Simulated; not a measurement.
# Tc of LuPd3 (Pm-3m) from its phonons, part 2 of 2

Wanted: λ, ω_log and Tc of LuPd3 (Pm-3m). The cell shown first is a relaxed one, from steps not shown here.

DFT PBEsol, scalar-relativistic, plane waves, PAW.

So far, coupling constant λ: step 2 (coupling and resistivity: q 2×2×2, k 6×6×6, scattering 8×8×8) 0.202. Also log mean phonon energy ħω_log (meV): step 2 12.7.

### 3. Coupling and resistivity: q 2×2×2, k 8×8×8, scattering 12×12×12

The next rung changes the k mesh of the density and its response; the scattering mesh, which samples the Fermi surface.

File input.yaml:

```yaml
crystal:
  lattice:
    - [4.0177556313, 0.0, 0.0]
    - [0.0, 4.0177556313, 0.0]
    - [0.0, 0.0, 4.0177556313]
  atoms:
    - { symbol: Lu, position: [0.0, 0.0, 0.0] }
    - { symbol: Pd, position: [0.0, 0.5, 0.5] }
    - { symbol: Pd, position: [0.5, 0.0, 0.5] }
    - { symbol: Pd, position: [0.5, 0.5, 0.0] }
kpoints:
  mp_grid: { grid: [8, 8, 8] }
hamiltonian:
  xc: pbesol
scf:
  occupations: { method: methfessel_paxton, width: 0.2 }
output:
  eigenvalues: true
phonons:
  method: dfpt
  qmesh: [2, 2, 2]
  temperatures: { t_max: 1000, t_step: 50 }
  qpath:
    path:
      - [[0.0, 0.0, 0.0], [0.0, 0.5, 0.0], [0.5, 0.5, 0.0], [0.0, 0.0, 0.0], [0.5, 0.5, 0.5], [0.0, 0.5, 0.0]]
      - [[0.5, 0.5, 0.5], [0.5, 0.5, 0.0]]
    npoints: 10
  electrical_resistivity:
    mesh: [12, 12, 12]
    temperatures: [20.0, 50.0, 80.0, 100.0, 150.0, 200.0, 273.0, 300.0, 400.0, 500.0, 600.0, 800.0]
  superconductivity: { mesh: [12, 12, 12] }
```

Started as:

```sh
dft run input.yaml --threads 8 --pin off --max-ram 16384MiB --backend cpu --events-out ev --progress --plain --runs-dir out
```

Numbers of over 12 decimals in the logs are rounded to 6 here.

What it wrote:

```text
[...]
Crystal: 4 atoms, lattice volume = 64.856 Å³
Basis set: ecut = 420 eV, 1309 PW (Γ), exchange–correlation on 54×54×54 points (8 copies of the dense FFT grid, shifted against one another)
Bands: 48, of which v1, the nominal top of the filled ones, is band 40 counted from 1 (39 counted from 0)
Symmetry: 48 space group operations
k-points: 35 of 512
[...]
SCF iter   1: F=—  HF=-35335.021621 eV  |F-HF|=—  |Δ(HF+E_count)|=         —  Δρ=1.23e-2  dr2=1.21e-1  ethr=1.77e-3  ⟨swp⟩=6.1  Hψ=7035  notcnv=0
[...]
SCF iter  12: F=-35334.998366 eV  HF=-35334.998366 eV  |F-HF|=1.46e-11  |Δ(HF+E_count)|=    0.00e0  S|Δr|=    0.00e0  Δρ=5.60e-8  dr2=1.69e-12  ethr=1.00e-12  ⟨swp⟩=13.0  Hψ=11351  notcnv=0
SCF 1 converged in 12 iterations: F = -35334.998366 eV  dr2 = 1.69e-12
[...]
NSCF: frozen V_eff on 35 k-points
[...]
SCF iter   1: F=—  HF=-35335.021621 eV  |F-HF|=—  |Δ(HF+E_count)|=         —  Δρ=1.23e-2  dr2=1.21e-1  ethr=1.77e-3  ⟨swp⟩=6.1  Hψ=7035  notcnv=0
[...]
SCF iter  12: F=-35334.998366 eV  HF=-35334.998366 eV  |F-HF|=0.00e0  |Δ(HF+E_count)|=    0.00e0  S|Δr|=    0.00e0  Δρ=5.62e-8  dr2=1.69e-12  ethr=1.00e-12  ⟨swp⟩=4.4  Hψ=5951  notcnv=0
SCF 2 converged in 12 iterations: F = -35334.998366 eV  dr2 = 1.69e-12
[...]
SCF converged after 12 iterations
[...]
Free energy (F): -35334.998366 eV
[...]
Internal energy: -35335.001591 eV  (E = F + TS)
E sigma→0 (E₀):  -35334.999172 eV
Entropy (-TS):   0.003224 eV (0.806 meV/atom)
Fermi energy:    19.469307 eV
[...]
--- Band table (eV; the first three rows and the last of 35) ---
  k-point 0: bands = [... 36 lower, 19.6041, 19.6041, 19.6041, 23.1117, 23.1117, 23.1117, 23.6854, 23.6854, ... 4 higher]
  k-point 1: bands = [... 36 lower, 19.2663, 19.2663, 19.6044, 21.9029, 23.1095, 23.1095, 23.5714, 24.2693, ... 4 higher]
  k-point 2: bands = [... 36 lower, 18.6107, 18.7829, 19.6052, 20.2226, 22.8233, 22.8233, 23.2830, 24.4455, ... 4 higher]
  k-point 34: bands = [... 36 lower, 19.2699, 19.2699, 20.3673, 21.1218, 21.1218, 21.1218, 22.6104, 22.6104, ... 4 higher]
[...]
ASR residual: 6.575e-5 → 0.000e0 eV/Å²; symmetrization residual: 8.300e-8 eV/Å²
  ASR residual per site (eV/Å²): 6.57e-5 3.00e-5 3.00e-5 3.00e-5
[...]
--- Phonons (arbitrary-q DFPT): 4 irreducible q on the 2×2×2 mesh ---
[...]
interpolated dispersion: 62 rows × 12 modes
[...]
--- Electrical resistivity: potentials and phonons of a 2×2×2 supercell ---
[...]
at the Fermi level of each mesh (of a tensor a third of its trace):
[...]
12×12×12                     1.3605              4.8139    0.2177    0.2445          12.188
          6×6×6                     1.0932              5.3371    0.1951    0.2083          13.509
          3×3×3                     0.8054              3.3995    0.1428    0.1544          14.323
  resistivity on the deck's mesh, µΩ·cm:
[...]
20.00     1.6572e-2              no     1.6572e-2     1.6572e-2     1.6572e-2       4.1512e-2         1.7376e-2
     50.00     6.8003e-1              no     6.8003e-1     6.8003e-1     6.8003e-1       9.6671e-1         6.6118e-1
     80.00      1.9773e0              no      1.9773e0      1.9773e0      1.9773e0        2.3898e0          1.8822e0
    100.00      2.8738e0              no      2.8738e0      2.8738e0      2.8738e0        3.3407e0          2.7212e0
    150.00      4.9786e0              no      4.9786e0      4.9786e0      4.9786e0        5.6054e0          4.6910e0
    200.00      6.9257e0              no      6.9257e0      6.9257e0      6.9257e0        7.7456e0          6.5157e0
    273.00      9.6058e0              no      9.6057e0      9.6058e0      9.6058e0        1.0759e1          9.0236e0
    300.00      1.0564e1              no      1.0564e1      1.0564e1      1.0564e1        1.1854e1          9.9192e0
    400.00      1.3958e1              no      1.3958e1      1.3958e1      1.3958e1        1.5856e1          1.3080e1
    500.00      1.7122e1              no      1.7122e1      1.7122e1      1.7122e1        1.9805e1          1.6007e1
    600.00      2.0066e1              no      2.0066e1      2.0066e1      2.0066e1        2.3718e1          1.8712e1
    800.00      2.5540e1              no      2.5540e1      2.5540e1      2.5540e1        3.1484e1          2.3707e1
[...]
vibrations of 8 cells: unjudged by the run; compare a larger repeat
[...]
--- Superconductivity: potentials and phonons of a 2×2×2 supercell ---
           mesh         λ    ħω_log (meV)  μ* declared at (meV)
       12×12×12    0.2177          12.188               13.740
          6×6×6    0.1951          13.509               14.652
          3×3×3    0.1428          14.323               15.176
  λ by the species' shares of the modes' patterns: Lu 0.0567, Pd 0.1610
[...]
0.08      0.005         0.006    none_found    none_found    none_found    none_found     none_found
      0.10      0.001         0.001    none_found    none_found    none_found    none_found     none_found
      0.12      0.000         0.000    none_found    none_found    none_found    none_found     none_found
      0.13      0.000         0.000    none_found    none_found    none_found    none_found     none_found
      0.14      0.000         0.000    none_found    none_found    none_found    none_found     none_found
      0.16      0.000         0.000    none_found    none_found    none_found    none_found     none_found
      0.20          -             -    none_found    none_found    none_found    none_found     none_found
  none_found: no transition down to 0.1 K
[...]
not converged in the mesh (λ): between neighbouring meshes, the two finest first, λ moves by 10.41 % and 26.80 % and the anisotropic transition temperature over the full bandwidth at μ* = 0.13 by nothing (neither mesh has one) and nothing (neither mesh has one); converged means that the two finest part by at most 2.00 % and 5.00 %
  vibrations of 8 cells: unjudged by the run; compare a larger repeat
[...]
```

Wall time 3.4 min (8 threads of Arm Neoverse V2, shared host); peak memory 4.1 GiB; 25 min of CPU time.

Numbers from this step:

| Quantity | Value |
| --- | --- |
| zero point energy | 0.09435 eV/cell |
| highest frequency, solved or plainly interpolated | 195.4 cm⁻¹ |
| Debye temperature (second moment) | 245 K |
| resistivity at 300 K | 10.56 μΩ cm |
| coupling constant λ | 0.2177 |
| density of states at the Fermi level | 1.36 states/eV a spin and cell |
| log mean phonon energy ħω_log | 12.19 meV |
| transport coupling constant λ_tr | 0.2445, 0.2445, 0.2445 (xx, yy, zz) |
| Drude plasma energy | 4.814, 4.814, 4.814 eV (xx, yy, zz) |
| resistivity times mean free path | 11.94, 11.94, 11.94 × 10⁻¹⁶ Ω m² (xx, yy, zz) |
| second-moment phonon energy ħω₂ | 13.74 meV |

An empty cell: under 1 mK by a formula, or no transition down to the floor of the Eliashberg search. Transition temperatures:

| μ* | McMillan Tc (K) | Allen–Dynes Tc (K) |
| --- | --- | --- |
| 0.08 | 0.00547 | 0.0055 |
| 0.1 | - | - |
| 0.12 | - | - |
| 0.13 | - | - |
| 0.14 | - | - |
| 0.16 | - | - |
| 0.2 | - | - |

The Eliashberg function α²F has structure finer than the step of the table below, so its rows give means over 1 meV, whole bins alone (the curve runs from 0.094 to 24.1 meV). Peaks (meV: height): α²F 9.9: 0.0925, 12.9: 0.247, 16.7: 0.116, 17.5: 0.157, 21.1: 0.0996; α²F tr 10.1: 0.106, 12.9: 0.293, 16.7: 0.126, 17.5: 0.153, 19.0: 0.0925, 21.4: 0.175.

Eliashberg function α²F against phonon energy; means over each step:

| phonon energy (meV) | α²F | α²F tr |
| --- | --- | --- |
| 1 | 1.8e-5 | 0 |
| 2 | 5.3e-4 | 4.7e-5 |
| 3 | 0.00298 | 4.5e-4 |
| 4 | 0.00720 | 0.00153 |
| 5 | 0.0130 | 0.00373 |
| 6 | 0.0165 | 0.00599 |
| 7 | 0.0198 | 0.00943 |
| 8 | 0.0243 | 0.0159 |
| 9 | 0.0342 | 0.0302 |
| 10 | 0.0751 | 0.0860 |
| 11 | 0.102 | 0.121 |
| 12 | 0.178 | 0.200 |
| 13 | 0.194 | 0.242 |
| 14 | 0.127 | 0.189 |
| 15 | 0.117 | 0.129 |
| 16 | 0.0743 | 0.0837 |
| 17 | 0.102 | 0.108 |
| 18 | 0.0815 | 0.0985 |
| 19 | 0.0432 | 0.0674 |
| 20 | 0.0451 | 0.0683 |
| 21 | 0.0894 | 0.138 |
| 22 | 0.0674 | 0.110 |
| 23 | 0.01000 | 0.0169 |

The Eliashberg function α²F has structure finer than the step of the table below, so its rows give means over 1 meV, whole bins alone (the curve runs from 0.094 to 24.1 meV). Peaks (meV: height): α²F 9.9: 0.0925, 12.9: 0.247, 16.7: 0.116, 17.5: 0.157, 21.1: 0.0996; Lu 9.9: 0.0521, 12.9: 0.0854, 14.6: 0.0395, 20.9: 0.0148; Pd 12.7: 0.162, 16.7: 0.109, 17.5: 0.150, 21.4: 0.0878.

Table of Eliashberg function α²F by phonon energy; means over each step:

| phonon energy (meV) | α²F | Lu | Pd |
| --- | --- | --- | --- |
| 1 | 1.8e-5 | 0 | 4.2e-6 |
| 2 | 5.3e-4 | 2.0e-4 | 3.4e-4 |
| 3 | 0.00298 | 0.00103 | 0.00193 |
| 4 | 0.00720 | 0.00251 | 0.00469 |
| 5 | 0.0130 | 0.00450 | 0.00846 |
| 6 | 0.0165 | 0.00577 | 0.0107 |
| 7 | 0.0198 | 0.00713 | 0.0127 |
| 8 | 0.0243 | 0.00923 | 0.0151 |
| 9 | 0.0342 | 0.0145 | 0.0196 |
| 10 | 0.0751 | 0.0417 | 0.0334 |
| 11 | 0.102 | 0.0303 | 0.0715 |
| 12 | 0.178 | 0.0434 | 0.134 |
| 13 | 0.194 | 0.0591 | 0.135 |
| 14 | 0.127 | 0.0310 | 0.0959 |
| 15 | 0.117 | 0.0265 | 0.0901 |
| 16 | 0.0743 | 0.00420 | 0.0701 |
| 17 | 0.102 | 0.00577 | 0.0964 |
| 18 | 0.0815 | 0.00701 | 0.0745 |
| 19 | 0.0432 | 0.00520 | 0.0380 |
| 20 | 0.0451 | 0.00806 | 0.0370 |
| 21 | 0.0894 | 0.0129 | 0.0765 |
| 22 | 0.0674 | 0.00630 | 0.0611 |
| 23 | 0.01000 | 6.6e-4 | 0.00935 |

### 4. Results

```yaml
meshes: q 2×2×2, k 8×8×8, scattering 12×12×12
coupling_constant_lambda: 0.218
log_mean_phonon_energy_omega_log: 12.2 meV
```

In words: In the last run (PBEsol, q 2×2×2, k 8×8×8, scattering 12×12×12), with λ = 0.22 and ħω_log = 12.2 meV, Tc at μ* = 0.13 is under 1 mK by the formulas. In that run Allen and Dynes's formula gives no transition above 0.05 K at μ* = 0.10 or more. By the run's own test λ is not converged in the fine mesh: it moves by 10 % between the two finest, and by up to 540 % in the other runs. The run's transport test calls it not converged in the mesh; ρ(300 K) moves by 20 % in the component that moves most. Over the runs, λ takes the values 0.202 and 0.218, in the order shown. μ* is a typed number, phonons are harmonic, and spin fluctuations are left out; with λ this near or under μ*(1 + 0.62 λ), the formulas give Tc only to its order of magnitude, or none.

[Logs are printed without paths, hosts, clocks, repeated set-up lines and the standing remarks that a program may print on its own settings, such as how far it seeks lower states.]

[Hosts, paths, dates, database ids (printed as entryN), source tags and the programs' standing remarks are cut or masked in the printed files.]
